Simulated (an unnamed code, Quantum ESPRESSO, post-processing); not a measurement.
# Screening and band shifts of 1T-BiSCl, 1 layer, part 5 of 6

How does 1T-BiSCl, 1 layer respond to a gate-like field without added charge?

Quantum ESPRESSO 7.5; plane-wave DFT, vdW-DF-cx, GBRV ultrasoft pseudopotentials made under PBE; geometry and cross-check by the unnamed code with PAW datasets.

So far. Step 11 (SCF with pw.x: field 0.3 V/Å): The dipole goes from 0.0230 to 0.1335 e Å, 0.3684 e Å per V/Å. Step 12 (Electrostatic potential): The slope in the vacuum is 0.300 eV/Å for an applied 0.30 V/Å, as it should be.

### Step 13. Bands along a path: field 0.3 V/Å

The input, f3.bands.in:

```
&control
  prefix = 'f3.bands'
  outdir = './out'
  pseudo_dir = './pseudo'
  calculation = 'bands'
  tefield = .true.
  dipfield = .true.
/
&system
  ibrav = 0
  nat = 3
  ntyp = 3
  ecutwfc = 40
  ecutrho = 200
  input_dft = 'vdw-df-cx'
  occupations = 'smearing'
  smearing = 'fd'
  degauss = 0.004
  edir = 3
  emaxpos = 0.97
  eopreg = 0.04
  eamp = 0.00583407
  nbnd = 20
/
&electrons
  conv_thr = 1e-07
  mixing_beta = 0.4
  electron_maxstep = 120
  mixing_mode = 'local-TF'
/
ATOMIC_SPECIES
  Cl  35.4500  cl_pbe_v1.4.uspp.F.UPF
  Bi  208.9804  bi_pbe_v1.uspp.F.UPF
  S   32.0600  s_pbe_v1.4.uspp.F.UPF
CELL_PARAMETERS angstrom
  4.07472293590053 0.00000000000000 0.00000000000000
  -2.03736146795027 3.52881357587297 -0.00000000000000
  0.00000000000000 -0.00000000000000 19.80923411790000
ATOMIC_POSITIONS crystal
  Cl  0.666666666667 0.333333333333 0.417635879536
  Bi  0.000000000000 0.000000000000 0.506333772830
  S   0.333333333333 0.666666666667 0.577946939634
K_POINTS crystal_b
4
  0.0000000000 0.0000000000 0.0000000000 14
  0.5000000000 0.0000000000 0.0000000000 14
  0.3333333333 0.3333333333 0.0000000000 14
  0.0000000000 0.0000000000 0.0000000000 1
```

On the command line:

```bash
$ cp -r out/f3.save out/f3.bands.save
$ cp out/f3.xml out/f3.bands.xml
$ OMP_NUM_THREADS=1 mpirun -n 4 pw.x -nk 4 -in f3.bands.in > f3.bands.out
```

Numbers of over 12 decimals in the logs are rounded to 6 here.

The program printed:

```text
[banner, memory and clock lines left out]
Program PWSCF v.7.5 starts
[citation notice left out]

[...]
bravais-lattice index     =            0
     lattice parameter (alat)  =       7.7001  a.u.
     unit-cell volume          =    1922.1669 (a.u.)^3
     number of atoms/cell      =            3
     number of atomic types    =            3
     number of electrons       =        28.00
     number of Kohn-Sham states=           20
     kinetic-energy cutoff     =      40.0000  Ry
     charge density cutoff     =     200.0000  Ry
     Exchange-correlation= VDW-DF-CX
                           (   1   4  27   0   1   0   0)

[...]
PseudoPot. # 1 for Cl read from file:
     ./pseudo/cl_pbe_v1.4.uspp.F.UPF
     Pseudo is Ultrasoft + core correction, Zval =  7.0
     Generated by new atomic code, or converted to UPF format
     Using radial grid of  909 points,  6 beta functions with:
                l(1) =   0
                l(2) =   0
                l(3) =   1
                l(4) =   1
                l(5) =   2
                l(6) =   2
     Q(r) pseudized with  8 coefficients,  rinner =    1.300   1.300   1.300
                                                       1.300   1.300

     PseudoPot. # 2 for Bi read from file:
     ./pseudo/bi_pbe_v1.uspp.F.UPF
     Pseudo is Ultrasoft + core correction, Zval = 15.0
     Generated by new atomic code, or converted to UPF format
     Using radial grid of  899 points,  6 beta functions with:
                l(1) =   0
                l(2) =   0
                l(3) =   1
                l(4) =   1
                l(5) =   2
                l(6) =   2
     Q(r) pseudized with  6 coefficients,  rinner =    1.000   1.000   1.000
                                                       1.000   1.000

     PseudoPot. # 3 for S  read from file:
     ./pseudo/s_pbe_v1.4.uspp.F.UPF
     Pseudo is Ultrasoft + core correction, Zval =  6.0
     Generated by new atomic code, or converted to UPF format
     Using radial grid of  907 points,  6 beta functions with:
                l(1) =   0
                l(2) =   0
                l(3) =   1
                l(4) =   1
                l(5) =   2
                l(6) =   2
     Q(r) pseudized with  8 coefficients,  rinner =    1.300   1.300   1.300
                                                       1.300   1.300

     atomic species   valence    mass     pseudopotential
     Cl                7.00    35.45000     Cl( 1.00)
     Bi               15.00   208.98040     Bi( 1.00)
     S                 6.00    32.06000     S ( 1.00)

     No symmetry found

[...]
number of k points=    43  Fermi-Dirac smearing, width (Ry)=  0.0040
[...]
Dense  grid:    91843 G-vectors     FFT dimensions: (  36,  36, 180)

     Smooth grid:    65779 G-vectors     FFT dimensions: (  32,  32, 160)

     Check: negative core charge=   -0.000004

     The potential is recalculated from file :
     ./out/f3.bands.save/charge-density

     negative rho (up, down):  6.130E-02 0.000E+00

     %%%%%%%%%%%%%%%%%%%%%%%%%%%%%%%%%%%%%%%%%%%%%%%%%%%%%%%%%%%%%%%%%%%%%%%%
     %                                                                      %
     % You are using vdW-DF, which was implemented by the Thonhauser group. %
     % possible and the two reviews that describe the various versions:     %
     %                                                                      %
     %                                                                      %
     % If you are calculating stress with vdW-DF, please also cite:         %
     %                                                                      %
     %                                                                      %
     %%%%%%%%%%%%%%%%%%%%%%%%%%%%%%%%%%%%%%%%%%%%%%%%%%%%%%%%%%%%%%%%%%%%%%%%

     %%%%%%%%%%%%%%%%%%%%%%%%%%%%%%%%%%%%%%%%%%%%%%%%%%%%%%%%%%%%%%%%%%%%%%%%
     %                                                                      %
     %  vdW-DF NEWS:                                                        %
     %                                                                      %
     %  * vdW-DF3 is now available. DOI: 10.1021/acs.jctc.0c00471           %
     %    use with input_dft = 'vdW-DF3-opt1' or 'vdW-DF3-opt2'             %
     %                                                                      %
     %  * Unscreened and range-separated hybrid vdW-DF-cx functionals       %
     %    DOI: 10.1063/1.4986522 and 10.1088/1361-648X/ac2ad2               %
     %    use with input_dft = 'vdW-DF-cx0'    and 'vdW-DF-ahcx'            %
     %  * Unscreened and range-separated hybrid vdW-DF2-b86r functionals    %
     %    DOI: 10.1063/1.4986522 and DOI: 10.1103/PhysRevX.12.041003        %
     %    use with input_dft = 'vdW-DF2-br0' and 'vdW-DF2-ahbr'             %
     %                                                                      %
     %%%%%%%%%%%%%%%%%%%%%%%%%%%%%%%%%%%%%%%%%%%%%%%%%%%%%%%%%%%%%%%%%%%%%%%%

     Adding external electric field

     Computed dipole along edir(3) :
        Dipole                0.2522 Ry au,          0.6411 Debye
        Dipole field          0.0016 Ry au,

        E field amplitude [Ha a.u.]:  5.8341E-03
        Potential amp.        0.3008 Ry
        Total length         35.9367 bohr

     Starting wfcs are   17 randomized atomic wfcs +    3 random wfcs

     Band Structure Calculation
     Davidson diagonalization with overlap

     ethr =  3.57E-10,  avg # of iterations = 55.7

     End of band structure calculation

          k = 0.0000 0.0000 0.0000 (  8241 PWs)   bands (ev):

   -25.6349 -25.6213 -25.6213 -25.6131 -25.6131 -17.7032 -15.8122 -11.3006
    -5.1856  -5.1507  -5.1507  -4.2785  -4.2785  -3.6176  -1.6286  -0.1232
    -0.1232   1.6985   2.6275   3.0354

          k = 0.0357 0.0206 0.0000 (  8235 PWs)   bands (ev):

   -25.6347 -25.6214 -25.6209 -25.6133 -25.6131 -17.6971 -15.8041 -11.3131
    -5.2727  -5.1644  -5.1091  -4.3367  -4.2840  -3.5763  -1.5745  -0.1364
    -0.1026   1.7154   2.6459   3.0532

[...]
```

This step gave:

```
valence top, on the run's zero : -3.356 eV
gap by band count              : 1.727 eV
```

Band numbers count within the set of bands kept for display. The electronic bands at the labelled points (eV, zero at the highest filled level of the SCF mesh; v1 is the highest filled band, c1 the lowest empty one):

| point | v4 | v3 | v2 | v1 | c1 | c2 | c3 | c4 |
| --- | --- | --- | --- | --- | --- | --- | --- | --- |
| Γ | -1.78 | -0.91 | -0.91 | -0.25 | 1.74 | 3.24 | 3.24 | 5.07 |
| halfway | -2.28 | -1.23 | -1.09 | -0.14 | 2.61 | 3.89 | 3.91 | 5.81 |
| M | -2.56 | -1.22 | -1.18 | -0.68 | 2.80 | 4.31 | 4.61 | 6.59 |
| halfway | -2.66 | -1.46 | -1.10 | -0.40 | 3.46 | 4.08 | 4.61 | 7.04 |
| K | -3.10 | -1.51 | -1.08 | -0.28 | 3.89 | 4.24 | 4.53 | 7.97 |
| halfway | -2.09 | -1.40 | -1.13 | -0.07 | 3.14 | 3.54 | 4.17 | 6.06 |
| Γ | -1.78 | -0.91 | -0.91 | -0.25 | 1.74 | 3.24 | 3.24 | 5.07 |

Upper empty bands that drop with the field can be states of the vacuum, held by the sawtooth; they depend on the cell's width.

Along this path the valence top lies between K and Γ and the conduction bottom at Γ.

### Step 14. Density by pp.x

plot_num = 0 writes the valence density.

The input, f0.rho.in:

```
&inputpp
  prefix = 'f0'
  outdir = './out'
  filplot = 'f0.rho.dat'
  plot_num = 0
/
```

On the command line:

```bash
$ OMP_NUM_THREADS=1 mpirun -n 4 pp.x -in f0.rho.in > f0.rho.out
```

The program printed:

```text
[banner, memory and clock lines left out]
Program POST-PROC v.7.5 starts

          URL

     ./out/f0.save/

     IMPORTANT: XC functional enforced from input :
     Exchange-correlation= VDW-DF-CX
                           (   1   4  27   0   1   0   0)
     Any further DFT definition will be discarded
     Please, verify this is what you really want

     Check: negative core charge=   -0.000004

     negative rho (up, down):  6.129E-02 0.000E+00

     %%%%%%%%%%%%%%%%%%%%%%%%%%%%%%%%%%%%%%%%%%%%%%%%%%%%%%%%%%%%%%%%%%%%%%%%
     %                                                                      %
     % You are using vdW-DF, which was implemented by the Thonhauser group. %
     % possible and the two reviews that describe the various versions:     %
     %                                                                      %
     %                                                                      %
     % If you are calculating stress with vdW-DF, please also cite:         %
     %                                                                      %
     %                                                                      %
     %%%%%%%%%%%%%%%%%%%%%%%%%%%%%%%%%%%%%%%%%%%%%%%%%%%%%%%%%%%%%%%%%%%%%%%%

     %%%%%%%%%%%%%%%%%%%%%%%%%%%%%%%%%%%%%%%%%%%%%%%%%%%%%%%%%%%%%%%%%%%%%%%%
     %                                                                      %
     %  vdW-DF NEWS:                                                        %
     %                                                                      %
     %  * vdW-DF3 is now available. DOI: 10.1021/acs.jctc.0c00471           %
     %    use with input_dft = 'vdW-DF3-opt1' or 'vdW-DF3-opt2'             %
     %                                                                      %
     %  * Unscreened and range-separated hybrid vdW-DF-cx functionals       %
     %    DOI: 10.1063/1.4986522 and 10.1088/1361-648X/ac2ad2               %
     %    use with input_dft = 'vdW-DF-cx0'    and 'vdW-DF-ahcx'            %
     %  * Unscreened and range-separated hybrid vdW-DF2-b86r functionals    %
     %    DOI: 10.1063/1.4986522 and DOI: 10.1103/PhysRevX.12.041003        %
     %    use with input_dft = 'vdW-DF2-br0' and 'vdW-DF2-ahbr'             %
     %                                                                      %
     %%%%%%%%%%%%%%%%%%%%%%%%%%%%%%%%%%%%%%%%%%%%%%%%%%%%%%%%%%%%%%%%%%%%%%%%

     Adding external electric field

     Computed dipole along edir(3) :
        Dipole                0.0434 Ry au,          0.1103 Debye
        Dipole field          0.0003 Ry au,

        Potential amp.       -0.0204 Ry
        Total length         35.9367 bohr

     Calling punch_plot, plot_num =   0
     Writing data to file  f0.rho.dat
     Message from routine chdens:
     namelist plot not found or invalid, exiting

Note: The following floating-point exceptions are signalling: IEEE_UNDERFLOW_FLAG
Note: The following floating-point exceptions are signalling: IEEE_UNDERFLOW_FLAG
Note: The following floating-point exceptions are signalling: IEEE_UNDERFLOW_FLAG
Note: The following floating-point exceptions are signalling: IEEE_UNDERFLOW_FLAG
```

This step gave:

```
electrons by integration : 28.00 e
```

Mean over planes. Table of valence density, planar mean by z:

| z (Å) | valence density, planar mean (e/Å³) |
| --- | --- |
| 5 | 4.2e-5 |
| 6 | 0.00104 |
| 7 | 0.0283 |
| 8 | 0.321 |
| 9 | 0.265 |
| 10 | 0.748 |
| 11 | 0.345 |
| 12 | 0.209 |
| 13 | 0.0144 |
| 14 | 7.3e-4 |
| 15 | 4.0e-5 |

Valence density in the ca plane at fractional y = 0.000, with atoms of Bi within 0.2 Å of it. It is the smooth field of the valence electrons, not physical close to the nuclei.

Values in e/Å³, 6 rows by 16 columns, each cell a mean:
```
0.0 0.0 0.0 0.0 0.0 0.0 0.9 4.2 0.7 0.0 0.0 0.0 0.0 0.0 0.0 0.0
0.0 0.0 0.0 0.0 0.0 0.1 0.2 0.5 0.2 0.1 0.0 0.0 0.0 0.0 0.0 0.0
0.0 0.0 0.0 0.0 0.0 0.2 0.1 0.1 0.2 0.1 0.0 0.0 0.0 0.0 0.0 0.0
0.0 0.0 0.0 0.0 0.0 0.2 0.1 0.1 0.2 0.1 0.0 0.0 0.0 0.0 0.0 0.0
0.0 0.0 0.0 0.0 0.0 0.1 0.3 1.2 0.3 0.1 0.0 0.0 0.0 0.0 0.0 0.0
0.0 0.0 0.0 0.0 0.0 0.0 1.3 4.1 0.9 0.0 0.0 0.0 0.0 0.0 0.0 0.0
```
Columns run along c (16.0 Å, from fractional 0.14 to 0.95 of the cell), rows up along a (4.1 Å). Atoms in or near the plane, at fractional coordinates: Bi at (0.51, 0.00).

The density integrates to 28.000 electrons, as the 28 of the input ask.

### Step 15. Valence density

The input, f2.rho.in:

```
&inputpp
  prefix = 'f2'
  outdir = './out'
  filplot = 'f2.rho.dat'
  plot_num = 0
/
```

On the command line:

```bash
$ OMP_NUM_THREADS=1 mpirun -n 4 pp.x -in f2.rho.in > f2.rho.out
```

### Step 16. Charge moved by a field of 0.2 V/Å

Read from the output:

| Quantity | Value |
| --- | --- |
| largest charge moved across a plane | 0.001094 e/Å² |
| dipole step | -0.9270 eV |

The planar mean by z:

z (Å), planar mean (e/Å³) and a bar from the least value:
```
        3    0.00000 ################
        4    0.00000 ################
        5    0.00001 ################
        6    0.00007 ##################
        7    0.00046 ##############################
        8    0.00037 ###########################
        9    0.00002 #################
       10    0.00014 ####################
       11   -0.00017 ###########
       12   -0.00053 
       13   -0.00036 #####
       14   -0.00006 ##############
       15   -0.00001 ################
       16    0.00000 ################
       17    0.00000 ################
```

Table of running integral, electrons below z by z:

| z (Å) | running integral, electrons below z (e/Å²) |
| --- | --- |
| 3.5 | 7.2e-8 |
| 4.0 | 2.6e-7 |
| 4.5 | 9.2e-7 |
| 5.0 | 3.3e-6 |
| 5.5 | 1.1e-5 |
| 6.0 | 3.5e-5 |
| 6.5 | 1.0e-4 |
| 7.0 | 2.7e-4 |
| 7.5 | 5.8e-4 |
| 8.0 | 8.3e-4 |
| 8.5 | 9.4e-4 |
| 9.0 | 9.8e-4 |
| 9.5 | 9.8e-4 |
| 10.0 | 0.00103 |
| 10.5 | 0.00109 |
| 11.0 | 0.00105 |
| 11.5 | 9.4e-4 |
| 12.0 | 7.3e-4 |
| 12.5 | 4.1e-4 |
| 13.0 | 1.7e-4 |
| 13.5 | 6.7e-5 |
| 14.0 | 2.4e-5 |
| 14.5 | 7.9e-6 |
| 15.0 | 2.4e-6 |
| 15.5 | 7.3e-7 |
| 16.0 | 2.1e-7 |
| 16.5 | 6.2e-8 |

### Step 17. Polarisability from the dipole between 0 and 0.1 V/A

Numbers from this step:

```
change of slope in the vacuum : 0.10000 eV/Å
polarisability a cell         : 5.304 Å³
sheet polarisability 4πα/A    : 4.635 Å
```

Change of the potential energy, second field less first against z:

z (Å), change of the potential energy, second field less first (eV) and a bar from the least value:
```
        0     -0.389 ######
        1     -0.668 
        2     -0.568 ##
        3     -0.468 ####
        4     -0.368 #######
        5     -0.269 #########
        6     -0.170 ###########
        7     -0.079 #############
        8     -0.027 ##############
        9     -0.010 ###############
       10      0.001 ###############
       11      0.004 ###############
       12      0.019 ###############
       13      0.077 #################
       14      0.169 ###################
       15      0.268 #####################
       16      0.368 #######################
       17      0.468 ##########################
       18      0.568 ############################
       19      0.668 ##############################
```

### Step 18. Dipole against field

Table of dipole along the normal, dipole moment by applied field:

| applied field (V/Å) | dipole along the normal, dipole moment (e·Å) |
| --- | --- |
| 0.000 | 0.0230 |
| 0.100 | 0.0598 |
| 0.200 | 0.0966 |
| 0.300 | 0.133 |

### Step 19. Cross-check with the unnamed code: field 0.1 V/Å

A second code with its own PAW datasets, on the same atoms.

Level of this step: plane-wave DFT, PBE, unnamed-code PAW (unnamed code).

The input, input.yaml:

```yaml
crystal:
  lattice:
    - [4.0747229359, 0.0, 0.0]
    - [-2.037361468, 3.5288135759, 0.0]
    - [0.0, 0.0, 19.8092341179]
  atoms:
    - { symbol: Cl, position: [0.6666666667, 0.3333333333, 0.4176358795] }
    - { symbol: Bi, position: [0.0, 0.0, 0.5063337728] }
    - { symbol: S, position: [0.3333333333, 0.6666666667, 0.5779469396] }
kpoints:
  mp_grid: { grid: [12, 12, 1] }
hamiltonian:
  xc: pbe
scf:
  occupations: { method: fermi_dirac, width: 0.054 }
  convergence: { dr2_threshold: 1.0e-09 }
efield:
  axis: 3
  dipole_correction: true
  ramp_position: 0.97
  ramp_width: 0.04
  amplitude: 0.1
output:
  write_potential: true
  write_density: true
  volumetric_format: npy
```

On the command line:

```bash
$ dft run input.yaml --threads 4 --pin off --max-ram 8192MiB --backend cpu --events-out ev --progress --plain --runs-dir out
```

The program printed:

```text
[...]
Crystal: 3 atoms, lattice volume = 284.836 Å³
Basis set: ecut = 420 eV, 5539 PW (Γ)
Bands: 18, of which v1, the nominal top of the filled ones, is band 14 counted from 1 (13 counted from 0)
Symmetry: 6 space group operations
[...]
k-points: 19 of 144 (time reversal used)
[...]
SCF iter   1: F=—  HF=-14380.943579 eV  |F-HF|=—  |Δ(HF+E_count)|=         —  Δρ=2.17e-2  dr2=3.42e0  ethr=3.10e-3  p=0.039 e·Å  D=2.47e-2 V/Å  ΔV_dip=-0.49 eV  dr2_dipole=1.47e-2  V_vac-E_F(+/−)=6.25/4.92 eV  ⟨swp⟩=7.2  Hψ=2030  notcnv=0
[...]
SCF iter  11: F=-14380.059055 eV  HF=-14380.059055 eV  |F-HF|=4.91e-11  |Δ(HF+E_count)|=   1.48e-9  Δρ=2.02e-7  dr2=1.55e-10  ethr=3.57e-12  p=0.059 e·Å  D=3.74e-2 V/Å  ΔV_dip=-0.74 eV  dr2_dipole=3.46e-12  V_vac-E_F(+/−)=6.39/5.31 eV  ⟨swp⟩=5.2  Hψ=1198  notcnv=0
SCF 1 converged in 11 iterations: F = -14380.059055 eV  dr2 = 1.55e-10
[...]
WARN: The output density's exchange-correlation potential varies sharply where the density is thin. Do not read a vacuum level from v_tot or v_xc, or from such a field of the output density. On a cell that repeats whose density bears no net charge and no dipole along the vacuum's axis use v_es (v_loc + v_h of the components); under efield.dipole_correction with no amplitude use v_es + v_field, which holds any externa [...]
SCF converged after 11 iterations
Free energy (F): -14380.059055 eV
[...]
Internal energy: -14380.059055 eV  (E = F + TS)
E sigma→0 (E₀):  -14380.059055 eV
Fermi energy:    -2.375087 eV
Dipole field:    D = 0.037388 V/Å  (p = 0.058852 e·Å, saw-weighted, corrected)
Work function:   not extracted (applied field tilts the vacuum); planar V_es + V_field profile in the machine report
[...]
--- Band table (eV; the first three rows and the last of 19) ---
  k-point 0: bands = [... 10 lower, -5.1196, -4.2806, -4.2806, -3.6218, -1.5626, -0.0483, -0.0483, 2.9020]
  k-point 1: bands = [... 10 lower, -5.0810, -4.4938, -4.3069, -3.4632, -1.3024, -0.0962, 0.0586, 3.0149]
  k-point 2: bands = [... 10 lower, -5.3409, -4.6056, -4.3710, -3.3641, -0.8862, 0.0553, 0.3214, 3.2663]
  k-point 18: bands = [... 10 lower, -6.4359, -4.8515, -4.4427, -3.6177, 0.5737, 0.9393, 1.2349, 4.6579]
```

The job ended after 3 s (4 threads; peak memory 0.52 GiB).

This step gave:

```
free energy             : -14380.0591 eV
Fermi energy            : -2.375 eV
gap by band count       : 1.795 eV
dipole along the normal : 0.05885 e·Å
```

At 0.1 V/Å the unnamed code's dipole is 0.0589 e Å against 0.0598 from pw.x, under another functional.

### Step 20. The same in the unnamed code: field -0.1 V/Å

input.yaml is the input of step 19 with these lines changed:

```diff
@@ -21,3 +21,3 @@
   ramp_width: 0.04
-  amplitude: 0.1
+  amplitude: -0.1
 output:
```

The program printed:

```text
[...]
Crystal: 3 atoms, lattice volume = 284.836 Å³
Basis set: ecut = 420 eV, 5539 PW (Γ)
Bands: 18, of which v1, the nominal top of the filled ones, is band 14 counted from 1 (13 counted from 0)
Symmetry: 6 space group operations
[...]
k-points: 19 of 144 (time reversal used)
[...]
--- Band table (eV; the first three rows and the last of 19) ---
  k-point 0: bands = [... 10 lower, -5.1311, -4.3377, -4.3377, -3.7017, -1.6021, -0.0970, -0.0970, 2.6394]
  k-point 1: bands = [... 10 lower, -5.0914, -4.5492, -4.3611, -3.5341, -1.3440, -0.1449, 0.0099, 2.7341]
  k-point 2: bands = [... 10 lower, -5.3549, -4.6502, -4.4190, -3.4255, -0.9314, 0.0064, 0.2727, 2.9634]
  k-point 18: bands = [... 10 lower, -6.4643, -4.8738, -4.4950, -3.6587, 0.5221, 0.8892, 1.1875, 4.5561]
[key lines of the parts left out:]
SCF converged after 11 iterations
Free energy (F): -14380.054614 eV
Fermi energy:    -2.424574 eV
Dipole field:    D = -0.009193 V/Å  (p = -0.014470 e·Å, saw-weighted, corrected)
```

It took 3 s on 4 threads; peak memory 0.52 GiB.

Read from the output:

- free energy: -14380.0546 eV
- Fermi energy: -2.425 eV
- gap by band count: 1.819 eV
- dipole along the normal: -0.01447 e·Å

### Step 21. Dipole against field, the unnamed code

Table of dipole along the normal, dipole moment by applied field:

| applied field (V/Å) | dipole along the normal, dipole moment (e·Å) |
| --- | --- |
| -0.1000 | -0.0145 |
| 0.0000 | 0.0222 |
| 0.1000 | 0.0589 |

[end of part 5 of 6]

[Logs are printed without paths, hosts, clocks, repeated set-up lines and the standing remarks that a program may print on its own settings, such as how far it seeks lower states.]

[Hosts, paths, dates, database ids (printed as entryN), source tags and the programs' standing remarks are cut or masked in the printed files.]

[Maps of the electrostatic potential energy from the unnamed code leave out the sawtooth potential of an applied field or a dipole correction, so their vacuum need not be flat; planar profiles and work functions include it.]
